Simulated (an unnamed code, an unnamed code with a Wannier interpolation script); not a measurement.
# Settings in Wannier-interpolated G0W0: Si3NiP4 (I-42m)

Wanted: errors and cost of interpolated bands of Si3NiP4 (I-42m) under coarser or faulty settings.

Calculated with the unnamed code; maximally localised Wannier functions, LDA, plane waves, PAW; PAW set soft_1.

In doubt: one-shot GW on d or f shells is unsure (steps 4, 5, 6), so the values of those runs are not to be relied on.

## Step 1: Starting point

The structure is tetragonal, space group I-42m (No. 121). The conventional cell has a = 5.160 Å, b = 5.160 Å, c = 10.350 Å, α = 90.00°, β = 90.00°, γ = 90.00°. Si has 4 P at 2.24 Å nearest. Nearest to Si lie 4 P at 2.28 Å. Nearest to Ni lie 4 P at 2.16 Å. Nearest to P lie 1 Ni at 2.16 Å and 3 Si at 2.24 to 2.28 Å. Farther neighbours are not listed.

The cell and positions come from the Crystallography Open Database and are kept as given unless a step says otherwise.

## Step 2: Wannier model on 8×8×8

The input, input.yaml:

```yaml
crystal:
  lattice:
    - [-2.5799, 2.5799, 5.175]
    - [2.5799, -2.5799, 5.175]
    - [2.5799, 2.5799, -5.175]
  atoms:
    - { symbol: Si, position: [0.5, 0.5, 0.0] }
    - { symbol: Si, position: [0.25, 0.75, 0.5] }
    - { symbol: Si, position: [0.75, 0.25, 0.5] }
    - { symbol: Ni, position: [0.0, 0.0, 0.0] }
    - { symbol: P, position: [0.6386, 0.1242, 0.0] }
    - { symbol: P, position: [0.8758, 0.8758, 0.5144] }
    - { symbol: P, position: [0.1242, 0.6386, 0.0] }
    - { symbol: P, position: [0.3614, 0.3614, 0.4856] }
kpoints:
  mp_grid: { grid: [4, 4, 4] }
hamiltonian:
  xc: lda
  pseudopotentials: { kind: paw, paw: { folder: soft_1 }, xc_functional: pbe }
scf:
  occupations: { method: fixed }
  n_extra_bands: 73
output:
  wannier:
    kmesh: [8, 8, 8]
    projections:
      - { species: Ni, l: d, shell: 3 }
      - { species: P, l: p, shell: 3 }
      - { species: Si, l: s, shell: 3 }
      - { species: Si, l: p, shell: 3 }
    minimise: true
    write_hr: true
    seedname: w
    conv_tol: 1.0e-06
    max_iter: 20000
    stability_check: false
    disentanglement:
      window: [-0.89, 16.81]
      frozen_window: [-0.89, 11.88]
      conv_tol: 1.0e-08
```

Launch:

```console
$ dft run input.yaml --threads 4 --pin off --max-ram 18432MiB --backend cpu --events-out ev --progress --plain --runs-dir out
```

Numbers of over 12 decimals in the logs are rounded to 6 here.

What it wrote:

```text
scf.n_extra_bands = 73 over 25 filled bands (N_el = 50.0): the run solves 98 bands
Engine: dft, aarch64-unknown-linux-gnu
Pseudopotentials: kind: paw
Pseudopotential: Si, paw, valence charge 4, recommended cutoff 420 eV (normal), soft_1/Si.paw
Pseudopotential: Ni, paw, valence charge 18, recommended cutoff 420 eV (normal), soft_1/Ni.paw
Pseudopotential: P, paw, valence charge 5, recommended cutoff 420 eV (normal), soft_1/P.paw
Functional definition: SPW92
  exchange = slater_x
  correlation = pw_c
Crystal: 8 atoms, lattice volume = 137.777 Å³
Basis set: ecut = 420 eV, 2705 PW (Γ)
Bands: 98, of which v1, the nominal top of the filled ones, is band 25 counted from 1 (24 counted from 0)
Symmetry: 8 space group operations
Space group: I-42m (ITA 121), of the structure as read, at distance tolerance 5.2e-5 Å
k-points: 13 of 64 (time reversal used)
Non-local potential: Si, projectors of the file, l = 0: 2, l = 1: 2, l = 2: 1
Non-local potential: Ni, projectors of the file, l = 0: 3, l = 1: 2, l = 2: 3, l = 3: 1
Non-local potential: P, projectors of the file, l = 0: 2, l = 1: 2, l = 2: 1
PAW form: soft (Blöchl's): semilocal exchange-correlation on the pseudo side does not see the compensation charge
PAW frozen core: Si, regenerated for the run's functional, and the local potential with it (the file was generated under x = pbe(κ = 0.804, μ = 0.219515), c = pbe(β = 0.066725))
PAW frozen core: Ni, regenerated for the run's functional, and the local potential with it (the file was generated under x = pbe(κ = 0.804, μ = 0.219515), c = pbe(β = 0.066725))
PAW frozen core: P, regenerated for the run's functional, and the local potential with it (the file was generated under x = pbe(κ = 0.804, μ = 0.219515), c = pbe(β = 0.066725))
PAW one-centre angular grid: Si, 110 points (default); XC on 64 Gauss nodes
PAW one-centre angular grid: Ni, 590 points (default); XC on 64 Gauss nodes
PAW one-centre angular grid: P, 110 points (default); XC on 64 Gauss nodes
Initial density: superposition of atomic densities (chi_scale 0.1, normalization cell, long waves kept (reshape's long-wave potential 0.01 eV rms))
Initial wavefunctions: pseudopotential atomic-orbital guess
Functional: x = slater, c = lda
SCF iter   1: F=—  HF=-10510.266664 eV  |F-HF|=—  |Δ(HF+E_count)|=         —  Δρ=1.31e-1  dr2=2.71e1  ethr=3.10e-3  ⟨swp⟩=4.7  Hψ=4625  notcnv=0  defer=907
preconditioner: auto → Resta (q_TF=auto, 2.304 Å⁻¹)  ε∞=1.9  [insulator: Δε(μ)=1.226 eV  Ē_g=21.953 eV  n_scr=30 (ndim 8)  ℏωp=20.5 eV  f_vac=0.000  ε∞_Penn≈1.9]
SCF iter   2: F=—  HF=-10532.818250 eV  |F-HF|=—  |Δ(HF+E_count)|=    2.26e1  Δρ=6.60e-1  dr2=5.79e2  ethr=3.10e-3  ⟨swp⟩=3.5  Hψ=1931  notcnv=0  defer=912  recentre
[...]
SCF iter   9: F=—  HF=-10505.574381 eV  |F-HF|=—  |Δ(HF+E_count)|=   6.49e-2  Δρ=1.16e-2  dr2=2.13e-1  ethr=1.44e-3  ⟨swp⟩=1.8  Hψ=426  notcnv=0  defer=900
SCF iter  10: F=—  HF=-10505.558729 eV  |F-HF|=—  |Δ(HF+E_count)|=   1.57e-2  Δρ=1.75e-3  dr2=4.74e-3  ethr=4.25e-4  ⟨swp⟩=1.5  Hψ=750  notcnv=0  defer=901
SCF iter  11: F=—  HF=-10505.558781 eV  |F-HF|=—  |Δ(HF+E_count)|=   5.18e-5  Δρ=4.07e-4  dr2=2.23e-4  ethr=9.49e-6  ⟨swp⟩=1.9  Hψ=1202  notcnv=0  defer=921
SCF iter  12: F=—  HF=-10505.558770 eV  |F-HF|=—  |Δ(HF+E_count)|=   1.13e-5  Δρ=2.45e-4  dr2=7.79e-5  ethr=4.45e-7  ⟨swp⟩=2.0  Hψ=552  notcnv=0  defer=914
SCF iter  13: F=—  HF=-10505.558754 eV  |F-HF|=—  |Δ(HF+E_count)|=   1.59e-5  Δρ=1.21e-4  dr2=2.14e-5  ethr=1.56e-7  ⟨swp⟩=1.2  Hψ=414  notcnv=0  defer=906
SCF iter  14: F=—  HF=-10505.558752 eV  |F-HF|=—  |Δ(HF+E_count)|=   1.29e-6  Δρ=1.18e-5  dr2=1.06e-7  ethr=4.29e-8  ⟨swp⟩=1.8  Hψ=463  notcnv=0  defer=906
SCF iter  15: F=-10505.558753 eV  HF=-10505.558753 eV  |F-HF|=1.70e-8  |Δ(HF+E_count)|=   9.56e-8  Δρ=2.63e-6  dr2=1.92e-8  ethr=2.00e-10  ⟨swp⟩=16.1  Hψ=12456  notcnv=0
SCF 1 converged in 15 iterations: F = -10505.558753 eV  dr2 = 1.92e-8
[...]
NSCF: frozen V_eff on 62 k-points
the Wannier pass solved 62 of the 512 points of its mesh, and has the states at the others by symmetry: states obtained by the crystal's operations at points that were solved too leave a residual of 8.42e-13 eV (read by the count's bands and the next), within 8.33e-6 eV
SCF converged after 15 iterations
Free energy (F): -10505.558753 eV
Harris-Foulkes:  -10505.558753 eV  (|F-HF|=1.70e-8)
Internal energy: -10505.558753 eV  (E = F + TS)
E sigma→0 (E₀):  -10505.558753 eV
Fermi energy:    8.583494 eV
--- Per-component energies (eV) ---
  E_band       = -389.903103
  E_kinetic    = 750.027321
  E_local      = -5509.998699  (includes V_loc(G=0)·N_el)
  E_nonlocal   = 90.207950
  E_hartree    = 2729.705577
  E_xc         = -574.064622
  E_vxc        = -541.436501  (∫ρ·V_xc dr)
  E_paw        = -5161.838865  (= ΣΔE_a)
  E_vpaw       = -638.104249  (= ΣTr[D̂ρ^β])
  E_aug_tail   = 0.000973  (compensation charges beyond the density's cutoff)
  E_ewald      = -2830.754907
  E_core_change = 1.156520  (= ΣΔE_core)
  E_smearing   = -0.000000  (= −TS)
  E_closure    = 0.000000  (closes the sum)
  Σ components = -10505.558753   (vs F -10505.558753, Δ=0.00e0)
--- Band table (eV; the first three rows and the last of 13) ---
  k-point 0: bands = [... 21 lower, 6.9324, 8.1664, 8.5835, 8.5835, 9.0833, 9.2691, 10.7278, 10.7278, ... 69 higher]
  k-point 1: bands = [... 21 lower, 6.9791, 7.2131, 7.5283, 8.4736, 9.3644, 10.5962, 10.8055, 11.1000, ... 69 higher]
  k-point 2: bands = [... 21 lower, 7.0330, 7.8377, 8.1880, 8.2742, 9.2684, 9.9314, 10.1397, 11.1451, ... 69 higher]
  k-point 12: bands = [... 21 lower, 6.3420, 7.5570, 7.5570, 7.6474, 8.8764, 8.9719, 8.9719, 9.1930, ... 69 higher]
Error: <dir> a combination of the trial orbitals is all but absent from every band inside the outer window at ik = 221: its weight there is 6.4e-15 of the largest combination's or less, which the computation cannot tell from zero, so that the projections give no starting gauge (the trial orbitals are those of output.wannier.projections, and ik = 221 is k-point 222 of the .win and .amn files); widen output.wannier.disentanglement.window
```

It took 57 s on 4 threads of Arm Neoverse V1, shared host; peak memory 2.9 GiB.

The column dr2 measures how far the density is from self-consistency, as an energy; F and HF (Harris–Foulkes) agree once it is small.

The run ended with an error after its SCF cycle had converged; no result of it is taken.

The program's message: “Error: <dir> a combination of the trial orbitals is all but absent from every band inside the outer window at ik = 221: its weight there is 6.4e-15 of the largest combination's or less, which the comp …”

## Step 3: Wannier model on 8×8×8

Localised functions give a small Hamiltonian that interpolates between mesh points at no cost.

input.yaml: that of step 2 with these lines changed.

```diff
@@ -26,2 +26,3 @@
     projections:
+      - { species: Ni, l: s, shell: 4 }
       - { species: Ni, l: d, shell: 3 }
@@ -37,4 +38,4 @@
     disentanglement:
-      window: [-0.89, 16.81]
-      frozen_window: [-0.89, 11.88]
+      window: [-0.89, 27.94]
+      frozen_window: [-0.89, 12.78]
       conv_tol: 1.0e-08
```

What it wrote:

```text
[...]
Crystal: 8 atoms, lattice volume = 137.777 Å³
Basis set: ecut = 420 eV, 2705 PW (Γ)
Bands: 98, of which v1, the nominal top of the filled ones, is band 25 counted from 1 (24 counted from 0)
Symmetry: 8 space group operations
[...]
k-points: 13 of 64 (time reversal used)
[...]
SCF iter   1: F=—  HF=-10510.266664 eV  |F-HF|=—  |Δ(HF+E_count)|=         —  Δρ=1.31e-1  dr2=2.71e1  ethr=3.10e-3  ⟨swp⟩=4.7  Hψ=4625  notcnv=0  defer=907
[...]
SCF iter  15: F=-10505.558753 eV  HF=-10505.558753 eV  |F-HF|=1.70e-8  |Δ(HF+E_count)|=   9.56e-8  Δρ=2.63e-6  dr2=1.92e-8  ethr=2.00e-10  ⟨swp⟩=16.1  Hψ=12456  notcnv=0
SCF 1 converged in 15 iterations: F = -10505.558753 eV  dr2 = 1.92e-8
[...]
NSCF: frozen V_eff on 62 k-points
[...]
SCF converged after 15 iterations
Free energy (F): -10505.558753 eV
[...]
Internal energy: -10505.558753 eV  (E = F + TS)
E sigma→0 (E₀):  -10505.558753 eV
Fermi energy:    8.583494 eV
[...]
--- Band table (eV; the first three rows and the last of 13) ---
  k-point 0: bands = [... 21 lower, 6.9324, 8.1664, 8.5835, 8.5835, 9.0833, 9.2691, 10.7278, 10.7278, ... 69 higher]
  k-point 1: bands = [... 21 lower, 6.9791, 7.2131, 7.5283, 8.4736, 9.3644, 10.5962, 10.8055, 11.1000, ... 69 higher]
  k-point 2: bands = [... 21 lower, 7.0330, 7.8377, 8.1880, 8.2742, 9.2684, 9.9314, 10.1397, 11.1451, ... 69 higher]
  k-point 12: bands = [... 21 lower, 6.3420, 7.5570, 7.5570, 7.6474, 8.8764, 8.9719, 8.9719, 9.1930, ... 69 higher]
Wannier search: line search 1 of at most 20000: gauge-dependent spread (as the search counts it) 34.7119986 Å², largest recent change 4.0e0 Å² against conv_tol 1.0e-6 Å², 0 stops escaped
[...]
WARN: <dir> 820 periodic images of 758 elements of H(R) lie 4.88e-4 to 1.95e-3 Å beyond their element's nearest image, near the 9.77e-4 Å window within which an element is shared among its images; whether they share it moves the interpolated H(k) by 4.3e-3 eV (Frobenius norm, root mean square over the Brillouin zone); at the model's own mesh points H(k) does not change
```

Elapsed: 3.9 min, on 4 threads; peak memory 2.9 GiB; 13 min of CPU time.

Numbers from this step:

```
gauge-invariant spread     : 80.85 Å²
diagonal spread            : 0.1968 Å²
off-diagonal spread        : 19.86 Å²
total spread               : 100.9 Å²
least projectability       : 0.02257
localisation steps         : 3356
disentanglement steps      : 986
r.m.s. interpolation error : 0.01183 eV
r.m.s. error near the gap  : 0.01655 eV
```

Near the gap the model misses directly solved bands by 16.6 meV r.m.s. and by 383 meV at most in the window tested. This tests the starting bands, not the corrections carried with them.

Frozen up to 4.19 eV; above it the model need not follow the bands. The electronic bands at the labelled points (eV, zero at the valence-band top):

| point | band 22 | band 23 | band 24 | band 25 | band 26 | band 27 | band 28 | band 29 |
| --- | --- | --- | --- | --- | --- | --- | --- | --- |
| Γ | -1.65 | -0.42 | 0.00 | 0.00 | 0.50 | 0.69 | 2.14 | 2.14 |
| halfway | -1.60 | -1.37 | -1.06 | -0.11 | 0.78 | 2.01 | 2.22 | 2.52 |
| X | -1.55 | -0.75 | -0.40 | -0.31 | 0.68 | 1.35 | 1.56 | 2.56 |
| halfway | -1.54 | -1.05 | -0.43 | -0.35 | 0.93 | 1.35 | 1.97 | 2.57 |
| P | -1.54 | -1.39 | -0.42 | -0.42 | 1.27 | 1.27 | 2.46 | 2.79 |
| halfway | -1.67 | -1.08 | -0.85 | -0.81 | 1.63 | 1.73 | 2.21 | 2.41 |
| N | -1.65 | -1.49 | -1.28 | -0.71 | 1.73 | 1.94 | 2.06 | 3.02 |
| halfway | -1.79 | -0.97 | -0.91 | -0.34 | 1.27 | 1.51 | 1.87 | 1.90 |
| Γ | -1.65 | -0.42 | 0.00 | 0.00 | 0.50 | 0.69 | 2.14 | 2.14 |
| halfway | -1.93 | -1.05 | -0.73 | -0.73 | 0.31 | 1.05 | 1.43 | 1.55 |
| M | -2.24 | -1.03 | -1.03 | -0.94 | 0.29 | 0.39 | 0.39 | 0.61 |
| halfway | -1.99 | -1.28 | -1.05 | -0.97 | 0.35 | 0.98 | 1.00 | 1.05 |
| S | -1.74 | -1.49 | -0.84 | -0.78 | 0.50 | 1.88 | 2.01 | 2.23 |
| jump to S0 | -1.74 | -1.49 | -0.84 | -0.78 | 0.50 | 1.88 | 2.01 | 2.23 |
| halfway | -1.76 | -0.94 | -0.87 | -0.75 | 1.34 | 1.79 | 2.15 | 2.26 |
| Γ | -1.65 | -0.42 | 0.00 | 0.00 | 0.50 | 0.69 | 2.14 | 2.14 |
| jump to X | -1.55 | -0.75 | -0.40 | -0.31 | 0.68 | 1.35 | 1.56 | 2.56 |
| halfway | -1.60 | -0.90 | -0.42 | -0.35 | 0.74 | 1.63 | 1.66 | 2.52 |
| R | -1.71 | -1.15 | -0.64 | -0.47 | 0.94 | 1.84 | 2.29 | 2.42 |
| jump to G | -1.71 | -1.15 | -0.64 | -0.47 | 0.94 | 1.84 | 2.29 | 2.42 |
| halfway | -1.83 | -1.46 | -1.12 | -0.89 | 0.91 | 1.00 | 1.30 | 1.50 |
| M | -2.24 | -1.03 | -1.03 | -0.94 | 0.29 | 0.39 | 0.39 | 0.61 |

The same for Kohn-Sham, solved directly:

| point | band 22 | band 23 | band 24 | band 25 | band 26 | band 27 | band 28 | band 29 |
| --- | --- | --- | --- | --- | --- | --- | --- | --- |
| Γ | -1.65 | -0.42 | 0.00 | 0.00 | 0.50 | 0.69 | 2.14 | 2.14 |
| X | -1.55 | -0.75 | -0.40 | -0.31 | 0.68 | 1.35 | 1.56 | 2.56 |
| P | -1.54 | -1.39 | -0.42 | -0.42 | 1.27 | 1.27 | 2.46 | 2.79 |
| N | -1.65 | -1.49 | -1.28 | -0.71 | 1.73 | 1.94 | 2.06 | 3.02 |
| Γ | -1.65 | -0.42 | 0.00 | 0.00 | 0.50 | 0.69 | 2.14 | 2.14 |
| M | -2.24 | -1.03 | -1.03 | -0.94 | 0.29 | 0.39 | 0.39 | 0.61 |
| S | -1.74 | -1.49 | -0.83 | -0.78 | 0.50 | 1.89 | 2.02 | 2.23 |
| S0 | -1.74 | -1.49 | -0.83 | -0.78 | 0.50 | 1.89 | 2.02 | 2.23 |
| Γ | -1.65 | -0.42 | 0.00 | 0.00 | 0.50 | 0.69 | 2.14 | 2.14 |
| X | -1.55 | -0.75 | -0.40 | -0.31 | 0.68 | 1.35 | 1.56 | 2.56 |
| R | -1.71 | -1.15 | -0.64 | -0.47 | 0.94 | 1.84 | 2.29 | 2.42 |
| G | -1.71 | -1.15 | -0.64 | -0.47 | 0.94 | 1.84 | 2.29 | 2.42 |
| M | -2.24 | -1.03 | -1.03 | -0.94 | 0.29 | 0.39 | 0.39 | 0.61 |

## Step 4: G0W0: 4×4×4 mesh, 574 empty bands, screening to 150 eV, PAW set soft_1 files

Now the one-shot GW correction: screening in the RPA, then the self-energy of the levels asked for.

This step: G0W0 on LDA, plane waves, PAW; PAW set soft_1.

input.yaml, the sections that differ from step 3:

```yaml
scf:
  occupations: { method: fixed }
gw:
  n_empty_bands: 574
  ecut_chi: 150.0
  qp_bands: [v17, c10]
  screening: { model: contour_deformation }
# crystal, kpoints, hamiltonian: as in step 3
# output: removed
```

What it wrote:

```text
[...]
Crystal: 8 atoms, lattice volume = 137.777 Å³
Basis set: ecut = 420 eV, 2705 PW (Γ)
Bands: 33, of which v1, the nominal top of the filled ones, is band 25 counted from 1 (24 counted from 0)
Symmetry: 8 space group operations
[...]
k-points: 13 of 64 (time reversal used)
[...]
12    22      6.3419   -34.5405     6.5208   -28.4800  0.5917     6.7876     6.8022  root ?
[...]
12    32     11.2252    -7.6940    -4.6082   -12.5545  0.7543    11.4787    11.4775  root
    12    33     12.2262    -8.7441    -4.5538   -13.5814  0.7510    12.5112    12.5097  root
    12    34     13.8399    -9.5653    -5.5535   -15.4333  0.7204    14.1555    14.1544  root
    12    35     13.8399    -9.5653    -5.5535   -15.4333  0.7204    14.1555    14.1544  root
[key lines of the parts left out:]
SCF converged after 14 iterations
Free energy (F): -10505.558753 eV
Fermi energy:    8.583467 eV
```

The job ended after 52 min (4 threads; peak memory 4.1 GiB).

The G0W0 gap on the mesh is 0.489 eV.

## Step 5: G0W0: 2×2×2 mesh, 574 empty bands, screening to 150 eV, PAW set soft_1 files

input.yaml: that of step 4 with these lines changed.

```diff
@@ -15,3 +15,3 @@
 kpoints:
-  mp_grid: { grid: [4, 4, 4] }
+  mp_grid: { grid: [2, 2, 2] }
 hamiltonian:
```

What it wrote:

```text
[...]
Crystal: 8 atoms, lattice volume = 137.777 Å³
Basis set: ecut = 420 eV, 2705 PW (Γ)
Bands: 33, of which v1, the nominal top of the filled ones, is band 25 counted from 1 (24 counted from 0)
Symmetry: 8 space group operations
[...]
k-points: 4 of 8
[...]
3    22      6.2402   -34.9015     6.6908   -28.7291  0.5530     6.7274     6.7587  root ?
[...]
3    32     11.2271    -7.5025    -4.7679   -12.4733  0.7656    11.4368    11.4301  root
     3    33     12.2007    -8.5039    -4.7602   -13.4888  0.7315    12.4279    12.4254  root
     3    34     13.8404    -9.5132    -5.5765   -15.3787  0.7282    14.1294    14.1294  root
     3    35     13.8404    -9.5132    -5.5765   -15.3787  0.7282    14.1294    14.1294  root
[key lines of the parts left out:]
SCF converged after 13 iterations
Free energy (F): -10505.262169 eV
Fermi energy:    8.545273 eV
```

Elapsed: 1.9 min, on 4 threads; peak memory 2.4 GiB; 7.5 min of CPU time.

The G0W0 gap on the mesh is 0.468 eV.

## Step 6: G0W0: 4×4×4 mesh, 267 empty bands, screening to 90 eV, PAW set soft_1 files

input.yaml: that of step 5 with these lines changed.

```diff
@@ -15,3 +15,3 @@
 kpoints:
-  mp_grid: { grid: [2, 2, 2] }
+  mp_grid: { grid: [4, 4, 4] }
 hamiltonian:
@@ -22,4 +22,4 @@
 gw:
-  n_empty_bands: 574
-  ecut_chi: 150.0
+  n_empty_bands: 267
+  ecut_chi: 90
   qp_bands: [v17, c10]
```

What it wrote:

```text
[...]
Crystal: 8 atoms, lattice volume = 137.777 Å³
Basis set: ecut = 420 eV, 2705 PW (Γ)
Bands: 33, of which v1, the nominal top of the filled ones, is band 25 counted from 1 (24 counted from 0)
Symmetry: 8 space group operations
[...]
k-points: 13 of 64 (time reversal used)
[...]
12    31     10.0542   -10.0626    -3.7209   -14.2211  0.7556    10.4965    10.4918  root
    12    32     11.2252    -7.6940    -4.4740   -12.5545  0.7554    11.6148    11.6117  root
    12    33     12.2262    -8.7441    -4.4232   -13.5814  0.7519    12.6440    12.6404  root
    12    34     13.8399    -9.5653    -5.3699   -15.4333  0.7227    14.3435    14.3380  root ?
    12    35     13.8399    -9.5653    -5.3699   -15.4333  0.7227    14.3435    14.3380  root ?
[key lines of the parts left out:]
SCF converged after 14 iterations
Free energy (F): -10505.558753 eV
Fermi energy:    8.583467 eV
```

The job ended after 7.9 min (4 threads; peak memory 1.5 GiB; 30 min of CPU time).

The G0W0 gap on the mesh is 0.446 eV.

## Step 7: Interpolated results

Times are wall times on 4 threads of Arm Neoverse V1, shared host, good to a factor of about two.

| GW mesh | empty bands | cutoff (eV) | frequency | gap on mesh (eV) | gap over zone (eV) | direct gap (eV) | valence width (eV) | GW time |
| --- | --- | --- | --- | --- | --- | --- | --- | --- |
| 4×4×4 | 574 | 150 | contour deformation | 0.489 | 0.489 | 0.770 | 9.680 | 52 min |
| 2×2×2 | 574 | 150 | contour deformation | 0.468 | 0.410 | 0.696 | 9.693 | 1.9 min |
| 4×4×4 | 267 | 90 | contour deformation | 0.446 | 0.446 | 0.738 | 9.697 | 7.9 min |

## Step 8: Results

```yaml
4x4x4_mesh_574_empty_bands_screening_to_150_ev_paw_set_soft_1_files: 0.49 eV
2x2x2_mesh_574_empty_bands_screening_to_150_ev_paw_set_soft_1_files: 0.41 eV
4x4x4_mesh_267_empty_bands_screening_to_90_ev_paw_set_soft_1_files: 0.45 eV
```

**Reading.** The largest change, −0.08 eV in the gap over the zone, comes with 2×2×2 mesh, 574 empty bands, screening to 150 eV, PAW set soft_1 files. The first run is a reference, not a converged one, and where a row moves several settings no single cause can be named. Rows on another GW mesh add that mesh's corrections to the bands of the one model. With 2×2×2 mesh, 574 empty bands, screening to 150 eV, PAW set soft_1 files the gap over the zone moves by −0.08 eV and that on the mesh by −0.02 eV. With 4×4×4 mesh, 267 empty bands, screening to 90 eV, PAW set soft_1 files the gap over the zone moves by −0.04 eV and that on the mesh by −0.04 eV. Gaps over the zone and on the mesh differ where an edge lies off the mesh, or where a GW run starts from another density: the starting gap over the zone is 0.293 eV, on the GW meshes it is 0.293 eV and 0.340 eV. The 4×4×4 mesh is coarse for this cell (its supercell is 25 Å along the shortest edge). The RPA ε∞ on it, from the LDA start, is 18.89 and 20.55; such meshes misread the long-range screening, most where the gap is narrow. The runs have no spin polarisation. For a closed low-spin shell that is the natural state; where a d or f shell is open it is a constraint, and the gap is then not the crystal's own. With d states at the gap, one-shot GW leans hard on its start.

[Paths, hosts, dates, memory and timing lines, banners, echoed tables and standing remarks are left out of the program output.]

[Logs are printed without paths, hosts, clocks, repeated set-up lines and the standing remarks that a program may print on its own settings, such as how far it seeks lower states.]

[Runs of the session that timed out or met a known fault of the program may be left out.]

[Hosts, paths, dates, database ids (printed as entryN), source tags and the programs' standing remarks are cut or masked in the printed files.]
